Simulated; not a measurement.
# The (100) face of rock-salt MgO (16-atom slab): surface electronic structure, part 3 of 3

How far below the vacuum do the levels of the (100) face of rock-salt MgO (16-atom slab) lie, and where along the normal do they sit?

DFT, PBEsol, plane-wave PAW, scalar-relativistic; PAW set soft_1.

So far: Starting point; Relaxation; Bands by layer.

## (3) Bands by layer (continued)

Shapes are the site's partial DOS without matrix elements, which overweights lines from ligand s bands. Intensity against emission energy less the core level's binding energy, zero at the valence-band maximum; read off at these points; values in % of the unpolarised maximum:

```csv
emission energy less the core level's binding energy (eV),"Mg L2,3",O K,"O K, E along x","O K, E along y","O K, E along z"
-18.50,4.71,0.0534,0.0534,0.0534,0.0533
-18.00,7.70,0.0602,0.0599,0.0599,0.0606
-17.50,14.1,0.0708,0.0700,0.0700,0.0724
-17.00,26.3,0.0891,0.0872,0.0872,0.0928
-16.50,39.1,0.117,0.114,0.114,0.124
-16.19,42.2,0.136,0.132,0.132,0.144
-16.00,41.3,0.144,0.140,0.140,0.152
-15.50,30.4,0.143,0.138,0.138,0.151
-15.00,16.7,0.121,0.119,0.119,0.126
-14.50,8.78,0.106,0.105,0.105,0.108
-14.00,5.21,0.103,0.103,0.103,0.103
-13.50,3.45,0.106,0.107,0.107,0.105
-13.00,2.47,0.113,0.114,0.114,0.111
-12.50,1.87,0.123,0.124,0.124,0.120
-12.00,1.48,0.135,0.136,0.136,0.131
-11.50,1.21,0.149,0.151,0.151,0.145
-11.00,1.02,0.167,0.169,0.169,0.162
-10.50,0.893,0.188,0.191,0.191,0.183
-10.00,0.802,0.215,0.218,0.218,0.208
-9.50,0.743,0.248,0.252,0.252,0.239
-9.00,0.711,0.289,0.294,0.294,0.279
-8.50,0.707,0.343,0.349,0.349,0.330
-8.00,0.733,0.414,0.421,0.421,0.398
-7.50,0.798,0.511,0.521,0.521,0.491
-7.00,0.923,0.650,0.663,0.663,0.624
-6.50,1.15,0.862,0.880,0.880,0.826
-6.00,1.59,1.21,1.24,1.24,1.16
-5.50,2.55,1.89,1.93,1.93,1.81
-5.00,5.61,3.61,3.69,3.69,3.45
-4.50,24.8,10.4,10.7,10.7,9.97
-4.00,67.7,29.9,30.6,30.6,28.4
-3.59,99.9,46.7,47.6,47.6,44.8
-3.50,98.1,46.6,47.7,47.7,44.3
-3.00,53.5,33.3,35.0,35.0,30.0
-2.50,28.8,32.2,33.6,33.6,29.4
-2.00,24.7,43.9,46.1,46.1,39.5
-1.50,22.4,69.4,69.7,69.7,68.9
-1.00,11.7,95.5,95.6,95.6,95.3
-0.89,8.75,97.7,96.6,96.6,99.9
-0.69,7.25,99.8,92.5,92.5,115
-0.50,6.54,93.7,82.7,82.7,116
0.00,1.14,24.6,25.4,25.4,23.0
0.50,0.650,4.21,4.14,4.14,4.34
1.00,0.501,2.10,2.06,2.06,2.17
```

Shapes are the site's partial DOS without matrix elements, which overweights lines from ligand s bands. Emission peaks, by row:

```csv
line,energy (eV),height (%)
"Mg L2,3",-16.17,42.24
"Mg L2,3",-3.619,100
"Mg L2,3",-1.869,25.75
O K,-3.569,46.86
O K,-0.6687,100
"O K, E along x",-3.519,47.84
"O K, E along x",-0.9187,96.67
"O K, E along y",-3.519,47.84
"O K, E along y",-0.9187,96.67
"O K, E along z",-3.569,44.94
"O K, E along z",-0.5687,121
```

Recipe: projected DOS times atomic cross section and asymmetry factor (linear light, 0° from the polarisation), occupied states only, Fermi edge at 77 K, a Lorentzian width of 0.2 eV growing by 0.08 eV per eV of binding energy, and a resolution of 0.35 eV. Each atom is damped by exp[−depth/(λ cos θ)], θ = 45° from the normal, λ from the universal curve. Curves are cut 10 eV under the photon energy, above any shell that the free atom's threshold puts out of reach, or at the lower edge of the window: 11.2 eV at 21.2 eV, 18.9 eV at 150 eV, 18.9 eV at 1253.6 eV, 18.9 eV at 1486.7 eV and 18.9 eV at 5414.7 eV. A star in tables and legends marks shells that hold the states left over by the projection (1.8 % of the filled ones), a stand-in for orbitals that the files don't project on. Matrix elements of the solid and inelastic losses aren't modelled, nor non-dipole terms, which matter above 3 keV.

How the area divides among the shells (%):

```csv
shell,21.2 eV,150 eV,1253.6 eV,1486.7 eV,5414.7 eV
Mg 3s,0.4,1.0,4.0,4.3,6.1
O 2s,0.0,37.2,85.2,86.8,91.9
O 2p,99.6,61.6,10.7,8.9,2.0
```

Cross sections used, in Mb an electron:

```csv
shell,21.2 eV,150 eV,1253.6 eV,1486.7 eV,5414.7 eV
Mg 3s,0.12,0.016,2.7e-4,1.8e-4,6.3e-6
O 2s,-,0.15,0.0015,9.4e-4,2.4e-5
O 2p,2.7,0.098,1.2e-4,6.3e-5,4.6e-7
```

Regions along c: top from 19.6 to 26.8 Å, middle from 12.2 to 18.6 Å.

States with weight above 0.08 nearest the zero at (½,0) of the zone, within the window kept, -4.5 to 7.9 eV (levels that the program groups as degenerate share a row):

```csv
E (eV),"weight, total","weight, top","weight, middle"
-3.48,2.00,0.63,0.70
-3.03,2.00,0.50,0.80
-2.54,2.00,0.46,0.69
-2.09,2.00,0.66,0.65
-1.73,2.00,0.38,1.03
-1.70,2.00,0.70,0.38
-1.59,2.00,0.45,0.59
-1.43,2.00,0.30,1.09
-1.42,2.00,0.18,1.36
-0.59,2.00,0.98,0.02
```

States with weight above 0.08 nearest the zero at Γ of the zone, within the window kept, -4.5 to 7.9 eV (levels that the program groups as degenerate share a row):

```csv
E (eV),"weight, total","weight, top","weight, middle"
-1.30,2.00,0.19,1.30
-1.18,2.00,0.52,0.56
-0.98,2.00,0.61,0.74
-0.72,2.00,0.47,0.84
-0.71,1.00,0.35,0.17
-0.45,2.00,0.38,0.80
-0.22,2.00,0.56,0.80
-0.21,1.00,0.16,0.54
-0.07,2.00,0.81,0.23
0.00,2.00,0.44,0.86
```

States with weight above 0.08 nearest the zero at (0,½) of the zone, within the window kept, -4.5 to 7.9 eV (levels that the program groups as degenerate share a row):

```csv
E (eV),"weight, total","weight, top","weight, middle"
-3.84,2.00,0.60,0.75
-3.46,2.00,0.60,0.56
-1.77,2.00,0.31,1.06
-1.31,2.00,0.57,0.58
-0.89,2.00,0.48,0.87
-0.68,2.00,0.99,0.00
-0.64,2.00,0.00,2.00
-0.63,2.00,0.01,1.06
-0.61,2.00,0.66,0.47
-0.28,2.00,1.00,0.00
```

States with weight above 0.08 nearest the zero at (½,½) of the zone, within the window kept, -4.5 to 7.9 eV (levels that the program groups as degenerate share a row):

```csv
E (eV),"weight, total","weight, top","weight, middle"
-3.84,2.00,0.60,0.75
-3.46,2.00,0.60,0.56
-1.77,2.00,0.31,1.06
-1.31,2.00,0.57,0.58
-0.89,2.00,0.48,0.87
-0.68,2.00,0.99,0.00
-0.64,2.00,0.00,2.00
-0.63,2.00,0.01,1.06
-0.61,2.00,0.66,0.47
-0.28,2.00,1.00,0.00
```

The largest force component on a free atom is 0.018 eV/Å, so the atoms are at rest for these settings too.

## (4) Summary of results

| Quantity | Value |
| --- | --- |
| ionisation potential | 5.25 eV |
| electron affinity (Kohn–Sham) | 1.51 eV |
| states held at the top | -0.28 eV at (0,½) (50 % on each face); -0.59 eV at (½,0) (49 % on each face); -0.68 eV at (0,½) (50 % on each face) |

**Reading.** The valence top of the (100) face of rock-salt MgO (16-atom slab) lies 5.25 eV below the vacuum and the lowest empty level 1.51 eV. The gap on the path is direct at Γ. 3 levels of weight over 0.3 between −3.0 and 3.0 eV at the labelled points keep to the outer layers (over 36 % in the top region, under 6 % in the middle), as surface states do (in so thin a slab a quantum-well level with a node in the middle can look the same); of these the nearest to the zero is at -0.28 eV ((0,½)). At 21.2 eV the valence spectrum has its highest listed peaks within 10.8 eV at 0.7 eV (O 2p) and 3.5 eV (O 2p). At 1486.7 eV the valence spectrum has its highest listed peaks within 13 eV at 0.9 eV (O 2p) and 3.5 eV (mixed, O 2p leading), and the deeper O 2s line at 15.7 eV is higher still. The shell named is the one with most of the intensity, cross sections included, not always the one with most states there. The affinity uses the Kohn–Sham gap, which is too small, so the true affinity is lower and the true ionisation potential usually higher.

Wall times of the underlying runs (PBEsol, MgO, 16 atoms, cutoff 420 eV), all on 4 threads of Arm Neoverse V1, shared host:

| run | k-mesh | wall time |
| --- | --- | --- |
| relaxation of atoms | 10×10×1 | 26 s |
| SCF, states at listed k-points and DOS | 12×12×1 | 31 s |

[Logs are printed without paths, hosts, clocks, repeated set-up lines and the standing remarks that a program may print on its own settings, such as how far it seeks lower states.]

[Hosts, paths, dates, database ids (printed as entryN), source tags and the programs' standing remarks are cut or masked in the printed files.]

[Maps of the electrostatic potential energy from the program leave out the sawtooth potential of an applied field or a dipole correction, so their vacuum need not be flat; work functions include it.]
